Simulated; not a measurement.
# Optical spectrum of WS2 (model structure), level by level

Settings are changed, step by step, from a base run on WS2 (model structure). The cell was made here by substitution or stacking, whether or not such a phase is known.

Program: an electronic-structure code. Level of theory: DFT, PBE, plane-wave PAW, default files, scalar-relativistic, independent-particle optical response without local fields. Results are calculated unless marked as measured.

### Step 1. Set-up

The cell holds 3 atoms: 1 W and 2 S. Its edges and angles: a = 3.232 Å, b = 3.232 Å, c = 30.184 Å, α = 90.0°, β = 90.0°, γ = 120.0°. All Mo replaced by W in a single layer of MoS2. Vacuum lies along c. The height across the vacuum is the one that the program set for its solve, not the one typed.

### Step 2. Relaxation

Spectra hang on bond lengths, so the cell is first brought to its minimum.

This step: DFT, PBE, plane-wave PAW, default files, scalar-relativistic, relaxation.

input.yaml reads:

```yaml
crystal:
  lattice:
    - [3.23168352, 0.0, 0.0]
    - [-1.61584176, 2.79872002, 0.0]
    - [0.0, 0.0, 19.130296]
  atoms:
    - { symbol: W, position: [0.0, 0.0, 0.5] }
    - { symbol: S, position: [0.66666667, 0.33333333, 0.41656653] }
    - { symbol: S, position: [0.66666667, 0.33333333, 0.58343347] }
  periodic: [true, true, false]
kpoints:
  mp_grid: { grid: [9, 9, 1] }
scf:
  occupations: { method: fermi_dirac, width: 0.05 }
hamiltonian:
  xc: pbe
  pseudopotentials: { kind: paw }
output:
  forces: true
  stress: true
relax:
  f_tol: 0.02
  max_steps: 50
  cell: {}
```

Launch:

```
$ dft run input.yaml --threads 4 --pin off --max-ram 8192MiB --backend cpu --events-out ev --progress --plain --runs-dir out
```

Numbers of over 12 decimals in the logs are rounded to 6 here.

What it wrote:

```text
[...]
F+E_penalty+E_count = -12191.43681485 eV   max|allowed force component| = 2.111e-4 eV/Å   (the final SCF, on the basis selected at the relaxed cell)
  cell:  # Å, volume = 265.5690 Å³
    - [3.187366, 0.0, 0.0]
    - [-1.593683, 2.760339, 0.0]
    - [0.0, 0.0, 30.184428]
  atoms:
    - { symbol: W, position: [-2.0559685794388204e-17, 3.7007434429898756e-17, 0.316890] }
    - { symbol: S, position: [0.666667, 0.333333, 0.264837] }
    - { symbol: S, position: [0.666667, 0.333333, 0.368943] }
[key lines of the parts left out:]
SCF converged after 6 iterations
Free energy (F): -12191.436815 eV
Fermi energy:    -4.807111 eV
P = ½ c Tr σ = 0.0007 N/m
```

It took 8.1 s on 4 threads of Arm Neoverse V2, shared host; peak memory 0.49 GiB; 28 s of CPU time.

With the open boundary the program solves in a cell lengthened to 30.2 Å along the normal; volumes below are of that cell.

Step by step:

```csv
step,energy less that of the first step (eV),largest force component (eV/Å),volume (Å³)
1,0.0000,0.7353,273.01
2,-0.0398,0.4198,265.46
3,-0.0478,0.0745,264.43
4,-0.0485,0.0038,265.73
5,-0.0485,0.0001,265.57
6*,-0.0483,0.0002,265.57
```

Relaxation steps marked * repeat the geometry before them on a plane-wave basis chosen anew for their cell, so energy and pressure can jump there.

The run keeps the 12 symmetry operations that it works with, so distortions that break them were not tested.

```csv
cell as run,before,after,change
a (Å),3.232,3.187,-1.4 %
b (Å),3.232,3.187,-1.4 %
```

The atoms that moved most (Å, along periodic axes as changes of fractional coordinates times the final cell, across vacuum about the mean position):

```csv
atom,dx,dy,dz,length
S2,0.000,0.000,0.025,0.025
S3,0.000,0.000,-0.025,0.025
```

The relaxed structure:

```cif
data_structure
_symmetry_space_group_name_H-M 'P 1'
_symmetry_Int_Tables_number 1
_cell_length_a 3.1874
_cell_length_b 3.1874
_cell_length_c 30.1844
_cell_angle_alpha 90.000
_cell_angle_beta 90.000
_cell_angle_gamma 120.000
_cell_volume 265.57
loop_
_atom_site_label
_atom_site_type_symbol
_atom_site_fract_x
_atom_site_fract_y
_atom_site_fract_z
_atom_site_occupancy
W1 W 0.00000 0.00000 0.31689 1
S2 S 0.66667 0.33333 0.26484 1
S3 S 0.66667 0.33333 0.36894 1
```

The relaxation ends with a largest force component of 2.1e-4 eV/Å.

### Step 3. Spectrum

The spectrum is a sum over vertical transitions between filled and empty bands at the fixed density, so many empty bands are needed.

This step: DFT, PBE, plane-wave PAW, default files, scalar-relativistic, independent-particle optical response without local fields.

input.yaml reads:

```yaml
crystal:
  lattice:
    - [3.1873655038, 0.0, 0.0]
    - [-1.5936827519, 2.7603394975, 0.0]
    - [0.0, 0.0, 18.14]
  atoms:
    - { symbol: W, position: [0.0, 0.0, 0.5] }
    - { symbol: S, position: [0.6666666667, 0.3333333333, 0.413384777] }
    - { symbol: S, position: [0.6666666667, 0.3333333333, 0.586615223] }
kpoints:
  mp_grid: { grid: [10, 10, 1] }
scf:
  occupations: { method: fixed }
hamiltonian:
  xc: pbe
  pseudopotentials: { kind: paw }
output:
  optics:
    e_range: [0, 20]
    de: 0.05
    sigma: 0.05
    nscf_kmesh: { grid: [18, 18, 1] }
    bands: { spectra_wanted_up_to: 20 }
```

What it wrote:

```text
[...]
Crystal: 3 atoms, lattice volume = 159.600 Å³
Basis set: ecut = 420 eV, 3145 PW (Γ)
Bands: 17, of which v1, the nominal top of the filled ones, is band 13 counted from 1 (12 counted from 0)
[...]
k-points: 14 of 100 (time reversal used)
[...]
SCF 1 converged in 9 iterations: F = -12191.437263 eV  dr2 = 8.42e-12
[...]
SCF converged after 9 iterations
Free energy (F): -12191.437263 eV
[...]
Fermi energy:    -0.148027 eV
[...]
(head of the table of spectra)
# eps_inf(xx yy zz) = 5.564775 5.564775 3.376093
# eps_inf_bands = all
# eps_inf_summed_bands(xx yy zz) = 5.552937 5.552937 3.365491
# eps_inf_completed(xx yy zz) = 5.564775 5.564775 3.376093
# k_sum = mesh_cells
# eps2_relative_error = 0.0012
# eps_inf_relative_error = 0.0038
# f_sum_n_eff(xx yy zz) = 21.856896 21.856896 22.050761 of n_electrons = 26.000000
# f_sum_n_eff_momentum_only(xx yy zz) = 22.700747 22.700747 22.825035
# n_bands = 67
# n_bands_set_by = photon_energy
# valid_up_to_ev = 26.984522
# evaluated_top_ev = 103.650000
# all_electron_strengths = true
# band_completion = completed
# lanczos_steps = 7
# wanted_up_to_ev = 20.000000
# change_inside_cells = 0.0010 (estimated)
```

Elapsed: 28 s, on 4 threads; peak memory 0.99 GiB.

This step gave:

```
static polarisability along x                         : 6.589 Å
onset (0.5 % absorbance, or the direct gap if higher) : 1.810 eV
strongest absorbance peak                             : 3.040 eV
peak absorbance                                       : 27.84 %
least direct gap on the mesh                          : 1.810 eV
bands summed                                          : 67
spectra valid up to                                   : 26.98 eV
program's estimate of the k-sum error in Im epsilon   : 0.12 %
electrons in the f-sum                                : 21.86
```

The absorbance of the free sheet, E ∥ x or y has structure finer than the step of the table below, so its rows give means over 1 eV, whole bins alone (the curve runs from 0 to 20 eV). Peaks (eV: height): 3.0: 27.7, 4.1: 20.6, 4.5: 19.1, 5.7: 19.7, 6.6: 20.2, 7.3: 19.1, 11.3: 17.0.

Table of absorbance of the free sheet, E ∥ x or y by photon energy; means over each step:

photon energy (eV), absorbance of the free sheet, E ∥ x or y (%) and a bar from the least value:
```
        1        0.0 
        2        2.9 #####
        3       16.2 ##############################
        4       14.0 ##########################
        5       16.1 ##############################
        6       14.9 ############################
        7       15.7 #############################
        8        9.8 ##################
        9        9.7 ##################
       10       12.2 #######################
       11       13.4 #########################
       12       11.3 #####################
       13       10.3 ###################
       14        8.2 ###############
       15        6.5 ############
       16        6.0 ###########
       17        3.9 #######
       18        3.3 ######
       19        2.1 ####
```

### Step 4. Functional r2SCAN

r2SCAN is a meta-GGA; through the kinetic-energy density it tends to open gaps somewhat over a GGA.

This step: DFT, r2SCAN, plane-wave PAW, default files, scalar-relativistic, independent-particle optical response without local fields.

input.yaml: that of step 3 with these lines changed.

```diff
@@ -14,3 +14,3 @@
 hamiltonian:
-  xc: pbe
+  xc: r2scan
   pseudopotentials: { kind: paw }
```

What it wrote:

```text
[...]
Crystal: 3 atoms, lattice volume = 159.600 Å³
Basis set: ecut = 500 eV, 4057 PW (Γ), exchange–correlation on 96×96×540 points (64 copies of the dense FFT grid, shifted against one another)
Bands: 17, of which v1, the nominal top of the filled ones, is band 13 counted from 1 (12 counted from 0)
[...]
k-points: 14 of 100 (time reversal used)
[...]
SCF 1 converged in 10 iterations: F = -12211.609278 eV  dr2 = 1.61e-12
[...]
SCF converged after 10 iterations
Free energy (F): -12211.609278 eV
[...]
Fermi energy:    -0.317711 eV
[...]
(head of the table of spectra)
# eps_inf(xx yy zz) = 5.194764 5.194764 3.192877
# eps_inf_bands = all
# eps_inf_summed_bands(xx yy zz) = 5.183024 5.183024 3.182379
# eps_inf_completed(xx yy zz) = 5.194764 5.194764 3.192877
# k_sum = mesh_cells
# eps2_relative_error = 0.0013
# eps_inf_relative_error = 0.0038
# f_sum_n_eff(xx yy zz) = 22.786912 22.786912 23.008573 of n_electrons = 26.000000
# f_sum_n_eff_momentum_only(xx yy zz) = 21.544626 21.544626 21.666328
# n_bands = 66
# n_bands_set_by = photon_energy
# valid_up_to_ev = 27.381867
# evaluated_top_ev = 105.950000
# all_electron_strengths = true
# band_completion = completed
# lanczos_steps = 7
# wanted_up_to_ev = 20.000000
# change_inside_cells = 0.0010 (estimated)
```

It took 57 s on 4 threads; peak memory 1.3 GiB.

Read-outs, printed or worked out from the files:

| Property | Result |
| --- | --- |
| static polarisability along x | 6.055 Å |
| onset (0.5 % absorbance, or the direct gap if higher) | 1.931 eV |
| strongest absorbance peak | 3.194 eV |
| peak absorbance | 27.19 % |
| least direct gap on the mesh | 1.931 eV |
| bands summed | 66 |
| spectra valid up to | 27.38 eV |
| program's estimate of the k-sum error in Im epsilon | 0.13 % |
| electrons in the f-sum | 22.79 |

The absorbance of the free sheet has structure finer than the step of the table below, so its rows give means over 0.5 eV, whole bins alone (the curve runs from 0 to 20 eV). Peaks (eV: height): base run 3.05: 27.7, 4.10: 20.6, 4.50: 19.1, 5.70: 19.7, 6.60: 20.2, 7.35: 19.1, 11.35: 17.0; functional r2SCAN 2.90: 20.9, 3.20: 27.2, 4.40: 21.1, 4.80: 18.8, 6.05: 20.3, 7.00: 19.9, 11.95: 19.8.

The runs together. The absorbance of the free sheet by photon energy; means over each step:

```csv
photon energy (eV),base run (%),functional r2SCAN (%)
1.0,0,0
1.5,0.0105,0
2.0,3.73,2.78
2.5,7.00,4.27
3.0,20.6,18.0
3.5,12.5,16.0
4.0,14.5,8.80
4.5,16.7,16.6
5.0,16.2,17.5
5.5,15.8,14.9
6.0,14.7,15.8
6.5,15.7,13.8
7.0,14.3,16.0
7.5,12.2,14.5
8.0,9.64,10.2
8.5,11.6,9.31
9.0,8.70,10.5
9.5,10.6,8.49
10.0,12.7,10.9
10.5,11.7,11.9
11.0,13.6,12.8
11.5,12.9,12.1
12.0,11.5,15.9
12.5,10.8,10.7
13.0,11.0,12.8
13.5,8.32,11.0
14.0,8.94,10.3
14.5,6.92,8.99
15.0,6.88,8.18
15.5,5.81,7.17
16.0,6.62,6.78
16.5,4.62,6.37
17.0,3.82,6.09
17.5,3.82,4.50
18.0,3.36,3.90
18.5,2.59,3.86
19.0,2.06,3.27
19.5,1.66,2.81
```

The static polarisability goes from 6.59 to 6.06 Å, the least direct gap goes from 1.81 to 1.93 eV, the onset goes from 1.81 to 1.93 eV and the strongest peak goes from 3.04 to 3.19 eV, at 2.0 times the base run's time.

### Step 5. Outcome

| Property | Result |
| --- | --- |
| static polarisability along x | 6.59 Å |
| onset (0.5 % absorbance, or the direct gap if higher) | 1.81 eV |
| strongest absorbance peak | 3.04 eV |
| peak absorbance | 27.8 % |

The static polarisability moves in “functional r2SCAN” (-8 %). Lines 0.05 eV wide carry a tail of absorption under the direct gap, past the threshold already at 1.76 eV. Excitons and phonon-assisted transitions are missing, and so are local fields; PBE gaps are as a rule too small, which pulls the onset down and the polarisability up. In the base run ε includes the program's bounded estimate of what the bands above those summed add. Spin-orbit coupling is left out although heavy atoms are present. In the base run the cell is 18.1 Å high, and the in-plane polarisability is (ε − 1) times that height over 4π; a run in another cell uses its own height.

[Logs are printed without paths, hosts, clocks, repeated set-up lines and the standing remarks that a program may print on its own settings, such as how far it seeks lower states.]

[Hosts, paths, dates, database ids (printed as entryN), source tags and the programs' standing remarks are cut or masked in the printed files.]
